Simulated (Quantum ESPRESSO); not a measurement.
# KMnF3: parallel moments in the primitive cell

Wanted: the size of the moments of KMnF3 in the parallel state.

Program: Quantum ESPRESSO 7.5. Level of theory: PBE with U = 5 eV on Mn d (ortho-atomic projectors); plane waves with GBRV 1.5 PBE potentials, no spin-orbit coupling. Results are calculated unless marked as measured.

**1. Starting point**

Symmetry: Pm-3m, No. 221, cubic system. The conventional cell has a = 4.189 Å, b = 4.189 Å, c = 4.189 Å, α = 90.00°, β = 90.00°, γ = 90.00°. Nearest to K lie 12 F at 2.96 Å. Nearest to Mn lie 6 F at 2.09 Å. F has 2 Mn at 2.09 Å and 4 K at 2.96 Å nearest. Farther neighbours and most contacts between anions are not listed.

The cell comes from the Crystallography Open Database.

**2. Run 1, typed as ferro +**

The signs are those of the starting moments on the seeded atoms, the atoms that are given a moment.

Input file pw.in:

```
&CONTROL
  calculation = 'scf'
  prefix = 'pwscf'
  outdir = './tmp'
  pseudo_dir = './pseudo'
  disk_io = 'nowf'
/
&SYSTEM
  ibrav = 0
  celldm(1) = 8
  nat = 5
  ntyp = 3
  ecutwfc = 40
  ecutrho = 280
  nbnd = 34
  occupations = 'smearing'
  smearing = 'fd'
  degauss = 0.00999582
  nspin = 2
  starting_magnetization(1) = 0
  starting_magnetization(2) = 0.3
  starting_magnetization(3) = 0
/
&ELECTRONS
  conv_thr = 1d-08
  electron_maxstep = 150
  mixing_beta = 0.3
/
ATOMIC_SPECIES
K      39.0983 k_pbe_v1.4.uspp.F.UPF
Mn     54.9380 mn_pbe_v1.5.uspp.F.UPF
F      18.9984 f_pbe_v1.4.uspp.F.UPF
CELL_PARAMETERS alat
   0.9895787067368    0.0000000000000    0.0000000000000
   0.0000000000000    0.9895787067368    0.0000000000000
   0.0000000000000    0.0000000000000    0.9895787067368
ATOMIC_POSITIONS crystal
K       0.5000000000    0.5000000000    0.5000000000
Mn      0.0000000000    0.0000000000    0.0000000000
F       0.5000000000    0.0000000000    0.0000000000
F       0.0000000000    0.5000000000    0.0000000000
F       0.0000000000    0.0000000000    0.5000000000
K_POINTS automatic
6 6 6 0 0 0
HUBBARD {ortho-atomic}
U Mn-3d 5.0000
```

Command:

```
$ OMP_NUM_THREADS=1 mpirun -n 2 pw.x -nk 2 -in pw.in > pw.out
```

Output:

```text
Program PWSCF v.7.5 starts

     Message from routine setup:
     using ibrav=0 with symmetry is DISCOURAGED, use correct ibrav instead

     K-points division:     npool     =       2
     Subspace diagonalization in iterative solution of the eigenvalue problem:

     G-vector sticks info
     --------------------
     sticks:   dense  smooth     PW     G-vecs:    dense   smooth      PW
     Sum        1389     793    241                39127    17071    2945

     Using Slab Decomposition

     bravais-lattice index     =            0
     lattice parameter (alat)  =       8.0000  a.u.
     unit-cell volume          =     496.1591 (a.u.)^3
     number of atoms/cell      =            5
     number of atomic types    =            3
     number of electrons       =        45.00
     number of Kohn-Sham states=           34
     kinetic-energy cutoff     =      40.0000  Ry
     charge density cutoff     =     280.0000  Ry
     scf convergence threshold =      1.0E-08
     mixing beta               =       0.3000
     number of iterations used =            8  plain     mixing
     Exchange-correlation=  SLA  PW   PBX  PBC
                           (   1   4   3   4   0   0   0)
     Hubbard projectors: ortho-atomic
     Hubbard parameters of DFT+U (Dudarev formulation) in eV:
     U(Mn-3d) =  5.0000

     Internal variables: lda_plus_u =T, lda_plus_u_kind = 0

     Internal variables: orbital_resolved =F, hub_pot_fix =F, apply_U = F

     celldm(1)=   8.000000  celldm(2)=   0.000000  celldm(3)=   0.000000
     celldm(4)=   0.000000  celldm(5)=   0.000000  celldm(6)=   0.000000

     crystal axes: (cart. coord. in units of alat)
               a(1) = (   0.989579   0.000000   0.000000 )
               a(2) = (   0.000000   0.989579   0.000000 )
               a(3) = (   0.000000   0.000000   0.989579 )

     reciprocal axes: (cart. coord. in units 2 pi/alat)
               b(1) = (  1.010531  0.000000  0.000000 )
               b(2) = (  0.000000  1.010531  0.000000 )
               b(3) = (  0.000000  0.000000  1.010531 )

     PseudoPot. # 1 for K  read from file:
     k_pbe_v1.4.uspp.F.UPF
     Pseudo is Ultrasoft + core correction, Zval =  9.0
     Generated by new atomic code, or converted to UPF format
     Using radial grid of  841 points,  6 beta functions with:
                l(1) =   0
                l(2) =   0
                l(3) =   1
                l(4) =   1
                l(5) =   2
                l(6) =   2
     Q(r) pseudized with  6 coefficients,  rinner =    1.500   1.500   1.500
                                                       1.500   1.500

     PseudoPot. # 2 for Mn read from file:
     mn_pbe_v1.5.uspp.F.UPF
     Pseudo is Ultrasoft + core correction, Zval = 15.0
     Generated by new atomic code, or converted to UPF format
     Using radial grid of  859 points,  6 beta functions with:
                l(1) =   0
                l(2) =   0
                l(3) =   1
                l(4) =   1
                l(5) =   2
                l(6) =   2
     Q(r) pseudized with  8 coefficients,  rinner =    0.950   0.950   0.950
                                                       0.950   0.950

     PseudoPot. # 3 for F  read from file:
     f_pbe_v1.4.uspp.F.UPF
     Pseudo is Ultrasoft, Zval =  7.0
     Generated by new atomic code, or converted to UPF format
     Using radial grid of  799 points,  4 beta functions with:
                l(1) =   0
                l(2) =   0
                l(3) =   1
                l(4) =   1
     Q(r) pseudized with  8 coefficients,  rinner =    0.950   0.950   0.950

     atomic species   valence    mass     pseudopotential
     K                 9.00    39.09830     K ( 1.00)
     Mn               15.00    54.93800     Mn( 1.00)
     F                 7.00    18.99840     F ( 1.00)

     Starting magnetic structure
     atomic species   magnetization
     K               0.000
     Mn              0.300
     F               0.000

     48 Sym. Ops., with inversion, found

   Cartesian axes

     site n.     atom                  positions (alat units)
         1        K      tau(   1) = (   0.4947894   0.4947894   0.4947894  )
         2        Mn     tau(   2) = (   0.0000000   0.0000000   0.0000000  )
         3        F      tau(   3) = (   0.4947894   0.0000000   0.0000000  )
         4        F      tau(   4) = (   0.0000000   0.4947894   0.0000000  )
         5        F      tau(   5) = (   0.0000000   0.0000000   0.4947894  )

     number of k points=    20  Fermi-Dirac smearing, width (Ry)=  0.0100
                       cart. coord. in units 2pi/alat
        k(    1) = (   0.0000000   0.0000000   0.0000000), wk =   0.0046296
        k(    2) = (   0.0000000   0.0000000   0.1684218), wk =   0.0277778
        k(    3) = (   0.0000000   0.0000000   0.3368437), wk =   0.0277778
        k(    4) = (   0.0000000   0.0000000  -0.5052655), wk =   0.0138889
        k(    5) = (   0.0000000   0.1684218   0.1684218), wk =   0.0555556
        [... 15 further k-points ...]

     Dense  grid:    39127 G-vectors     FFT dimensions: (  45,  45,  45)

     Smooth grid:    17071 G-vectors     FFT dimensions: (  32,  32,  32)

     Check: negative core charge=   -0.000025
     Generating pointlists ...
     new r_m :   0.2886 (alat units)  2.3091 (a.u.) for type    1
     new r_m :   0.2041 (alat units)  1.6328 (a.u.) for type    2
     new r_m :   0.2041 (alat units)  1.6328 (a.u.) for type    3

     Initial potential from superposition of free atoms

     starting charge      43.9965, renormalised to      45.0000

     STARTING HUBBARD OCCUPATIONS:

     =================== HUBBARD OCCUPATIONS ===================
     ------------------------ ATOM    2 ------------------------
     Tr[ns(  2)] (up, down, total) =   5.00000  0.00000  5.00000
     Atomic magnetic moment for atom   2 =   5.00000
     [... lines left out ...]
     Number of occupied Hubbard levels =    5.0000

     Atomic wfc used for Hubbard projectors are orthogonalized

     Starting wfcs are   33 randomized atomic wfcs +    1 random wfcs

     Self-consistent Calculation

     iteration #  1     ecut=    40.00 Ry     beta= 0.30
     Davidson diagonalization with overlap
     ethr =  1.00E-02,  avg # of iterations =  6.8

     =================== HUBBARD OCCUPATIONS ===================
     ------------------------ ATOM    2 ------------------------
     Tr[ns(  2)] (up, down, total) =   4.96339  0.13385  5.09724
     Atomic magnetic moment for atom   2 =   4.82954
     [... lines left out ...]
     Number of occupied Hubbard levels =    5.0972

     Threshold (ethr) on eigenvalues was too large:
     Diagonalizing with lowered threshold

     Davidson diagonalization with overlap
     ethr =  8.52E-04,  avg # of iterations =  1.4

     total energy              =    -414.41780705 Ry
     estimated scf accuracy    <       0.39168704 Ry

     total magnetization       =     5.00 Bohr mag/cell
     absolute magnetization    =     5.00 Bohr mag/cell

     iteration #  2     ecut=    40.00 Ry     beta= 0.30
     Davidson diagonalization with overlap
     ethr =  8.70E-04,  avg # of iterations =  2.5

     total energy              =    -414.46270453 Ry
     estimated scf accuracy    <       0.04980967 Ry

     total magnetization       =     5.00 Bohr mag/cell
     absolute magnetization    =     5.00 Bohr mag/cell

     iteration #  3     ecut=    40.00 Ry     beta= 0.30
     Davidson diagonalization with overlap
     ethr =  1.11E-04,  avg # of iterations =  5.0

     negative rho (up, down):  0.000E+00 4.246E-04

     total energy              =    -414.47012049 Ry
     estimated scf accuracy    <       0.01542718 Ry

     total magnetization       =     5.00 Bohr mag/cell
     absolute magnetization    =     5.00 Bohr mag/cell

     [... further iterations left out ...]

     iteration #  8     ecut=    40.00 Ry     beta= 0.30
     Davidson diagonalization with overlap
     ethr =  3.71E-09,  avg # of iterations =  2.3

     negative rho (up, down):  0.000E+00 7.617E-04

     total energy              =    -414.47220806 Ry
     estimated scf accuracy    <       0.00000101 Ry

     total magnetization       =     5.00 Bohr mag/cell
     absolute magnetization    =     5.01 Bohr mag/cell

     iteration #  9     ecut=    40.00 Ry     beta= 0.30
     Davidson diagonalization with overlap
     ethr =  2.24E-09,  avg # of iterations =  2.6

     negative rho (up, down):  0.000E+00 7.610E-04

     total energy              =    -414.47220857 Ry
     estimated scf accuracy    <       0.00000047 Ry

     total magnetization       =     5.00 Bohr mag/cell
     absolute magnetization    =     5.01 Bohr mag/cell

     iteration # 10     ecut=    40.00 Ry     beta= 0.30
     Davidson diagonalization with overlap
     ethr =  1.05E-09,  avg # of iterations =  2.0

     negative rho (up, down):  0.000E+00 7.609E-04

     total energy              =    -414.47220867 Ry
     estimated scf accuracy    <       0.00000003 Ry

     total magnetization       =     5.00 Bohr mag/cell
     absolute magnetization    =     5.01 Bohr mag/cell

     iteration # 11     ecut=    40.00 Ry     beta= 0.30
     Davidson diagonalization with overlap
     ethr =  7.16E-11,  avg # of iterations =  3.8

     negative rho (up, down):  0.000E+00 7.608E-04

     Magnetic moment per site  (integrated on atomic sphere of radius R)
     atom   1 (R=0.289)  charge=  7.7144  magn=  0.0004
     atom   2 (R=0.204)  charge= 12.3283  magn=  4.2393
     atom   3 (R=0.204)  charge=  6.6959  magn=  0.0504
     atom   4 (R=0.204)  charge=  6.6959  magn=  0.0504
     atom   5 (R=0.204)  charge=  6.6959  magn=  0.0504

     End of self-consistent calculation

     =================== HUBBARD OCCUPATIONS ===================
     ------------------------ ATOM    2 ------------------------
     Tr[ns(  2)] (up, down, total) =   4.98757  0.19933  5.18691
     Atomic magnetic moment for atom   2 =   4.78824
     [... lines left out ...]
     Number of occupied Hubbard levels =    5.1869

     [... lines left out ...]
     the Fermi energy is     7.4749 ev

!    total energy              =    -414.47220874 Ry
     estimated scf accuracy    <          1.7E-09 Ry
     smearing contrib. (-TS)   =      -0.00000015 Ry
     internal energy E=F+TS    =    -414.47220859 Ry

     The total energy is F=E-TS. E is the sum of the following terms:
     one-electron contribution =    -248.04991466 Ry
     hartree contribution      =     144.54816599 Ry
     xc contribution           =     -64.22184860 Ry
     ewald contribution        =    -246.78561166 Ry
     Hubbard energy            =       0.03700034 Ry

     total magnetization       =     5.00 Bohr mag/cell
     absolute magnetization    =     5.01 Bohr mag/cell

     convergence has been achieved in  11 iterations

=------------------------------------------------------------------------------=
   JOB DONE.
=------------------------------------------------------------------------------=
```

Elapsed: 14 s, on 2 MPI ranks of AMD EPYC 9B45 (Zen 5), shared host; peak memory 0.26 GiB.

Spin moment in the atom's sphere by atom:

| atom | spin moment in the atom's sphere (μB) |
| --- | --- |
| K1 | 0.00 |
| Mn2 | 4.24 |
| F3 | 0.05 |
| F4 | 0.05 |
| F5 | 0.05 |

This step gave:

- smearing term TS: 2.01e-6 eV
- magnetization: 5 μB
- absolute magnetization: 5.006 μB
- final state: ferromagnetic

(Part 1 of 2 ends here.)

[Logs and program files are shortened in this print: banners, set-up blocks, solver, clock and traceback lines can be left out without a mark of their own.]

[Logs are printed without paths, hosts, clocks, repeated set-up lines and the standing remarks that a program may print on its own settings, such as how far it seeks lower states.]

[Hosts, paths, dates, database ids (printed as entryN), source tags and the programs' standing remarks are cut or masked in the printed files.]

[Where a cell is said to come from a database of computed structures, the database is the Materials Project.]
